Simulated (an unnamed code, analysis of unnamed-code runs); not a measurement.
# H3 (N-V-N) centre in diamond: zero-phonon line, HSE06 on PBE structures

Aim: the zero-phonon line of the H3 (N-V-N) centre in diamond, to be set beside the measurement. Set-up: HSE06 on PBE structures, 216-site cell, PBE lattice, 420 eV, k: the zone centre alone. The model is a cell of 216 host atoms with 1 site emptied, N put on another atom's site and N put on another atom's site. The excitation energy is a difference of total energies with one electron moved up within one spin channel. Exact exchange opens the gap, stiffens bonds and lessens the self-interaction error, at many times the cost.

Measured beforehand: Zero-phonon line: 2.46 eV, by optical spectroscopy, quoted from literature (“NV- - N+ pair centre in 1b diamond”, 2018, arxiv:1807.08889). The calculation is set beside it at the end.

Calculated with the unnamed code; plane-wave PAW DFT, PBE; relaxation of all atoms of a defect supercell.

Most raw output is cut from this account.

**1. Set-up**

The cell holds 215 atoms: 213 C and 2 N. Cell: a = 10.715 Å, b = 10.715 Å, c = 10.715 Å, α = 90.0°, β = 90.0°, γ = 90.0°. It derives from C (space group Fd-3m). Nearest the centre at fractional (0.500, 0.500, 0.500): N108 at 1.55 Å, N109 at 1.55 Å, C110 at 1.55 Å, C111 at 1.55 Å, C105 at 2.53 Å, C106 at 2.53 Å, C128 at 2.53 Å, C113 at 2.53 Å.

The host's primitive cell comes from a first run (plane-wave PAW DFT, PBE; relaxation of the host's cell and atoms): vectors of 2.525, 2.525 and 2.525 Å. That is 5.69 Å³ an atom, 0.4 % over the diffraction cell's volume. The supercell is built on it.

**2. Relaxation, charge 0**

Every later number rests on the structure around the defect, so the atoms are relaxed at the host's lattice first.

Input file relax/input.yaml:

```yaml
relax:
  f_tol: 0.02
  max_steps: 80
  random_displacement: { amplitude: 0.02, seed: 766 }
crystal:
  lattice:
    - [10.71474525, 0.0, 0.0]
    - [0.0, 10.71474525, 0.0]
    - [0.0, 0.0, 10.71474525]
  atoms:
    - { symbol: C, position: [0.0, 0.0, 0.166666667] }
    - { symbol: C, position: [0.0, 0.166666667, 0.0] }
    - { symbol: C, position: [0.166666667, 0.0, 0.0] }
    - { symbol: C, position: [0.166666667, 0.166666667, 0.166666667] }
    - { symbol: C, position: [0.083333333, 0.083333333, 0.25] }
    - { symbol: C, position: [0.083333333, 0.25, 0.083333333] }
    - { symbol: C, position: [0.25, 0.083333333, 0.083333333] }
    - { symbol: C, position: [0.25, 0.25, 0.25] }
    - { symbol: C, position: [0.0, 0.0, 0.5] }
    - { symbol: C, position: [0.0, 0.166666667, 0.333333333] }
    - { symbol: C, position: [0.166666667, 0.0, 0.333333333] }
    - { symbol: C, position: [0.166666667, 0.166666667, 0.5] }
    - { symbol: C, position: [0.083333333, 0.083333333, 0.583333333] }
    - { symbol: C, position: [0.083333333, 0.25, 0.416666667] }
    - { symbol: C, position: [0.25, 0.083333333, 0.416666667] }
    - { symbol: C, position: [0.25, 0.25, 0.583333333] }
    - { symbol: C, position: [0.0, 0.0, 0.833333333] }
    - { symbol: C, position: [0.0, 0.166666667, 0.666666667] }
    - { symbol: C, position: [0.166666667, 0.0, 0.666666667] }
    - { symbol: C, position: [0.166666667, 0.166666667, 0.833333333] }
    - { symbol: C, position: [0.083333333, 0.083333333, 0.916666667] }
    - { symbol: C, position: [0.083333333, 0.25, 0.75] }
    - { symbol: C, position: [0.25, 0.083333333, 0.75] }
    - { symbol: C, position: [0.25, 0.25, 0.916666667] }
    - { symbol: C, position: [0.0, 0.333333333, 0.166666667] }
    - { symbol: C, position: [0.0, 0.5, 0.0] }
    - { symbol: C, position: [0.166666667, 0.333333333, 0.0] }
    - { symbol: C, position: [0.166666667, 0.5, 0.166666667] }
    - { symbol: C, position: [0.083333333, 0.416666667, 0.25] }
    - { symbol: C, position: [0.083333333, 0.583333333, 0.083333333] }
[... 77 lines left out ...]
    - { symbol: "N", position: [0.416666667, 0.416666667, 0.583333333] }
    - { symbol: "N", position: [0.416666667, 0.583333333, 0.416666667] }
[... 98 lines left out ...]
    - { symbol: C, position: [0.666666667, 0.666666667, 0.833333333] }
    - { symbol: C, position: [0.666666667, 0.833333333, 0.666666667] }
    - { symbol: C, position: [0.833333333, 0.666666667, 0.666666667] }
    - { symbol: C, position: [0.833333333, 0.833333333, 0.833333333] }
    - { symbol: C, position: [0.75, 0.75, 0.916666667] }
    - { symbol: C, position: [0.75, 0.916666667, 0.75] }
    - { symbol: C, position: [0.916666667, 0.75, 0.75] }
    - { symbol: C, position: [0.916666667, 0.916666667, 0.916666667] }
basis:
  ecutwfc: 420
  xc_grid: 2
hamiltonian:
  xc: pbe
kpoints:
  mp_grid: { grid: [1, 1, 1] }
magnetization:
  spin_polarized: true
  initial_magnetization: 0
  spin_locking: { lock_magnetization: hard }
scf:
  occupations: { method: fermi_dirac, width: 0.01 }
  max_iter: 120
output:
  forces: true
checkpoint:
  write: "../relax.run"
  compress: false
  write_wavefunctions: true
  write_every: 100000
```

Started as:

```sh
$ dft run input.yaml --threads 32 --pin off --max-ram 84787MiB --backend cuda --events-out ev --progress --plain --runs-dir out --max-vram 78GiB
```

Wall time 8.9 s (1 × NVIDIA GB200 with 32 threads of Arm Neoverse V2, shared host); peak memory 1.9 GiB.

Relaxation path:

```tsv
step	energy less that of the first step (eV)	largest force component (eV/Å)
1	0.0000	3.6745
2	-2.4609	1.2880
3	-2.9859	0.8265
4	-3.0632	0.2458
5	-3.0704	0.0244
6	-3.0706	0.0079
```

The atoms that moved most (Å, from the sites as typed, ahead of the random displacement):

```tsv
atom	dx	dy	dz	length
N108	-0.079	-0.081	0.081	0.139
N109	-0.079	0.081	-0.081	0.139
C110	0.102	-0.001	-0.001	0.102
C111	0.102	0.001	0.001	0.102
C138	0.002	-0.059	-0.059	0.083
C107	0.002	0.059	0.059	0.083
C106	-0.002	0.048	0.005	0.048
C105	-0.002	0.005	0.048	0.048
```

Neighbours of the ideal centre at the end:

```tsv
atom	distance (Å)
C111	1.608
C110	1.609
N108	1.686
N109	1.687
C138	2.442
C107	2.443
C185	2.517
C200	2.518
C176	2.518
C177	2.518
C113	2.524
C105	2.525
C128	2.525
C106	2.525
C114	2.528
C130	2.529
```

Read from the output:

| Property | Result |
| --- | --- |
| free energy | -54182.8936 eV |
| spin contamination | 0 |

The relaxation ends 14 meV an atom lower than the displaced start, with a largest force component of 0.0079 eV/Å.

**3. Ground state**

Both spins' levels are needed to pick the two between which the electron moves, so the ground state is solved with empty bands.

This step: plane-wave PAW DFT, HSE06; single point of a defect supercell on the structure relaxed with PBE.

Input file ground/input.yaml:

```yaml
crystal:
  lattice:
    - [10.71474525, 0.0, 0.0]
    - [0.0, 10.71474525, 0.0]
    - [0.0, 0.0, 10.71474525]
  atoms:
    - { symbol: C, position: [-0.000146226, 0.000243415, 0.16659895] }
    - { symbol: C, position: [-0.00014441, 0.166660944, 0.000182688] }
    - { symbol: C, position: [0.166598738, -4.7e-07, -6.2819e-05] }
    - { symbol: C, position: [0.166804693, 0.167115681, 0.167055259] }
    - { symbol: C, position: [0.083357373, 0.083714976, 0.250067852] }
    - { symbol: C, position: [0.083360635, 0.250128565, 0.083653735] }
    - { symbol: C, position: [0.249971028, 0.083636007, 0.083574084] }
    - { symbol: C, position: [0.250425688, 0.250865054, 0.250803507] }
    - { symbol: C, position: [-0.000212613, -9.05e-07, 0.499936848] }
    - { symbol: C, position: [0.000102322, 0.166945575, 0.333393528] }
    - { symbol: C, position: [0.166664117, 0.000547778, 0.333234904] }
    - { symbol: C, position: [0.166132296, 0.166196349, 0.500346356] }
    - { symbol: C, position: [0.083082665, 0.082830249, 0.583421343] }
    - { symbol: C, position: [0.083674853, 0.250267005, 0.416991011] }
    - { symbol: C, position: [0.250089613, 0.083774759, 0.416967192] }
    - { symbol: C, position: [0.24847775, 0.248820834, 0.583980516] }
    - { symbol: C, position: [-0.000145652, -0.000245254, 0.833275264] }
    - { symbol: C, position: [-0.000135954, 0.166190228, 0.666893044] }
    - { symbol: C, position: [0.166665135, -0.000549171, 0.666641446] }
    - { symbol: C, position: [0.166507785, 0.16628973, 0.833646505] }
    - { symbol: C, position: [0.083173048, 0.083169448, 0.916767549] }
    - { symbol: C, position: [0.082881857, 0.249486547, 0.750450828] }
    - { symbol: C, position: [0.249776906, 0.082665575, 0.750181738] }
    - { symbol: C, position: [0.249777704, 0.249755478, 0.917270931] }
    - { symbol: C, position: [0.000104439, 0.333455248, 0.166884778] }
    - { symbol: C, position: [-0.000212168, 0.499999201, -6.256e-05] }
    - { symbol: C, position: [0.16666546, 0.333297376, 0.000486024] }
    - { symbol: C, position: [0.166136088, 0.500407082, 0.166134176] }
    - { symbol: C, position: [0.083677423, 0.417051841, 0.250203477] }
    - { symbol: C, position: [0.083080549, 0.583482178, 0.082767421] }
[... 77 lines left out ...]
    - { symbol: "N", position: [0.40918059, 0.409109832, 0.590826181] }
    - { symbol: "N", position: [0.409192527, 0.590876948, 0.409050874] }
[... 98 lines left out ...]
    - { symbol: C, position: [0.666627391, 0.665935216, 0.8325103] }
    - { symbol: C, position: [0.666628646, 0.832575188, 0.665872815] }
    - { symbol: C, position: [0.833604425, 0.666434714, 0.666371898] }
    - { symbol: C, position: [0.833164898, 0.833105467, 0.833044869] }
    - { symbol: C, position: [0.749789082, 0.749827353, 0.916286204] }
    - { symbol: C, position: [0.749791652, 0.916348762, 0.749764836] }
    - { symbol: C, position: [0.916820459, 0.749857838, 0.749793495] }
    - { symbol: C, position: [0.916500382, 0.916569825, 0.916503981] }
basis:
  ecutwfc: 420
  xc_grid: 2
hamiltonian:
  xc: hse06
kpoints:
  mp_grid: { grid: [1, 1, 1] }
magnetization:
  spin_polarized: true
  initial_magnetization: 0
  spin_locking: { lock_magnetization: hard }
scf:
  occupations: { method: fermi_dirac, width: 0.01 }
  max_iter: 120
  n_extra_bands: 20
  lower_state_search: "off"
output:
  forces: true
  eigenvalues: true
checkpoint:
  read: "../relax.run"
  write: "../ground.run"
  compress: false
  write_wavefunctions: true
  write_every: 100000
```

Run time: 11 s. Hardware: 1 × NVIDIA GB200 with 32 threads; peak memory 2.4 GiB.

This step gave:

```
free energy        : -54197.5757 eV
spin contamination : 0
```

**4. Ground state at the level of the structure**

The ground state is solved at the level of the structure too, which shows how far its levels are spread.

This step: plane-wave PAW DFT, PBE; single point of a defect supercell.

ground_geo/input.yaml, as its differences from ground/input.yaml of step 3:

```diff
@@ -52,3 +52,3 @@
 hamiltonian:
-  xc: hse06
+  xc: pbe
 kpoints:
@@ -67,5 +67,6 @@
   eigenvalues: true
+  eigenstates: { localisation: true }
 checkpoint:
   read: "../relax.run"
-  write: "../ground.run"
+  write: "../ground_geo.run"
   compress: false
```

The job ended after 2 s (1 × NVIDIA GB200 with 32 threads; peak memory 1.6 GiB; 10 s of CPU time).

Numbers from this step:

- free energy: -54182.8936 eV
- spin contamination: 0

From eigenstates.tsv, first k-point; energies on the run's zero. The participation number counts the atoms that a state is spread over, of 215; bands count from 0.

```tsv
spin	band	energy (eV)	occupation	participation	largest share on	share
down	425	11.779	1.00	143.5	C181	0.02
down	426	12.731	1.00	32.2	N108	0.12
down	427	12.934	1.00	149.4	C111	0.03
down	428	12.996	1.00	197.7	C110	0.01
down	429	13.442	1.00	19.8	N108	0.15
down	430	13.912	1.00	14.0	C110	0.16
down	431	15.061	0.00	5.6	C110	0.29
down	432	17.276	0.00	199.9	C105	0.01
down	433	17.294	0.00	198.1	C35	0.01
down	434	17.300	0.00	202.3	C1	0.01
down	435	17.341	0.00	200.3	C75	0.01
up	425	11.779	1.00	143.5	C181	0.02
up	426	12.731	1.00	32.2	N108	0.12
up	427	12.934	1.00	149.4	C111	0.03
up	428	12.996	1.00	197.7	C110	0.01
up	429	13.442	1.00	19.8	N108	0.15
up	430	13.912	1.00	14.0	C110	0.16
up	431	15.061	0.00	5.6	C110	0.29
up	432	17.276	0.00	199.9	C105	0.01
up	433	17.294	0.00	198.1	C35	0.01
up	434	17.300	0.00	202.3	C1	0.01
up	435	17.341	0.00	200.3	C75	0.01
```

Under PBE at the zone centre alone, the highest filled state is spread over 14 of 215 atoms, and the lowest empty one, 1.15 eV above it, is spread over 6 of 215 atoms.

**5. Excited state at the ground state's structure**

One electron is moved to the upper level and held there by its overlap; at the ground state's structure the energy difference is the vertical absorption.

This step: plane-wave PAW DFT, HSE06; single point of a defect supercell on the structure relaxed with PBE.

excited/input.yaml, as its differences from ground_geo/input.yaml of step 4:

```diff
@@ -52,3 +52,3 @@
 hamiltonian:
-  xc: pbe
+  xc: hse06
 kpoints:
@@ -60,4 +60,9 @@
 scf:
-  occupations: { method: fermi_dirac, width: 0.01 }
-  max_iter: 120
+  occupations:
+    method: fermi_dirac
+    width: 0.01
+    excite:
+      from: { channel: up, k: 0, band: v1, track: overlap }
+      to: { channel: up, k: 0, band: c1, track: overlap }
+  max_iter: 150
   n_extra_bands: 20
@@ -66,7 +71,5 @@
   forces: true
-  eigenvalues: true
-  eigenstates: { localisation: true }
 checkpoint:
-  read: "../relax.run"
-  write: "../ground_geo.run"
+  read: "../ground.run"
+  write: "../excited.run"
   compress: false
```

The job ended after 17 s (1 × NVIDIA GB200 with 32 threads; peak memory 2.5 GiB; 63 s of CPU time).

Numbers from this step:

```
free energy                           : -54196.1433 eV
integral of the absolute spin density : 1.134 μB
spin contamination                    : 1.003
```

**6. Triplet at the ground state's structure**

The moved electron gives a determinant that is half singlet and half triplet; the triplet's energy lets the singlet be extracted.

This step: plane-wave PAW DFT, HSE06; single point of a defect supercell on the structure relaxed with PBE.

triplet/input.yaml, as its differences from excited/input.yaml of step 5:

```diff
@@ -57,12 +57,7 @@
   spin_polarized: true
-  initial_magnetization: 0
+  initial_magnetization: 2
   spin_locking: { lock_magnetization: hard }
 scf:
-  occupations:
-    method: fermi_dirac
-    width: 0.01
-    excite:
-      from: { channel: up, k: 0, band: v1, track: overlap }
-      to: { channel: up, k: 0, band: c1, track: overlap }
-  max_iter: 150
+  occupations: { method: fermi_dirac, width: 0.01 }
+  max_iter: 120
   n_extra_bands: 20
@@ -73,5 +68 @@
   read: "../ground.run"
-  write: "../excited.run"
-  compress: false
-  write_wavefunctions: true
-  write_every: 100000
```

Run time: 16 s. Hardware: 1 × NVIDIA GB200 with 32 threads; peak memory 2.5 GiB; 55 s of CPU time.

This step gave:

```yaml
free_energy: -54197.2782 eV
total_moment: 2 μB
integral_of_the_absolute_spin_density: 2.326 μB
spin_contamination: 0.009876
```

**7. Relaxation in the excited state**

The zero-phonon line joins two minima, so the atoms are relaxed with the electron held in the upper level.

This step: plane-wave PAW DFT, PBE; Delta-SCF with one electron moved between two levels, relaxation of all atoms.

excited_relax/input.yaml, as its differences from triplet/input.yaml of step 6:

```diff
@@ -52,3 +52,3 @@
 hamiltonian:
-  xc: hse06
+  xc: pbe
 kpoints:
@@ -57,7 +57,12 @@
   spin_polarized: true
-  initial_magnetization: 2
+  initial_magnetization: 0
   spin_locking: { lock_magnetization: hard }
 scf:
-  occupations: { method: fermi_dirac, width: 0.01 }
-  max_iter: 120
+  occupations:
+    method: fermi_dirac
+    width: 0.01
+    excite:
+      from: { channel: up, k: 0, band: v1, track: overlap }
+      to: { channel: up, k: 0, band: c1, track: overlap }
+  max_iter: 150
   n_extra_bands: 20
@@ -67,2 +72,10 @@
 checkpoint:
-  read: "../ground.run"
+  read: "../ground_geo.run"
+  write: "../excited_relax.run"
+  compress: false
+  write_wavefunctions: true
+  write_every: 100000
+relax:
+  f_tol: 0.02
+  max_steps: 50
+  escape_saddle: false
```

Wall time 7.1 s (1 × NVIDIA GB200 with 32 threads); peak memory 1.5 GiB; 28 s of CPU time.

(Continued in part 2 of 2.)

[Logs are printed without paths, hosts, clocks, repeated set-up lines and the standing remarks that a program may print on its own settings, such as how far it seeks lower states.]

[Hosts, paths, dates, database ids (printed as entryN), source tags and the programs' standing remarks are cut or masked in the printed files.]

[For some hosts the program warned that the k-mesh of the response run may be too coarse for force constants and the static dielectric constant; such warnings are not shown here.]
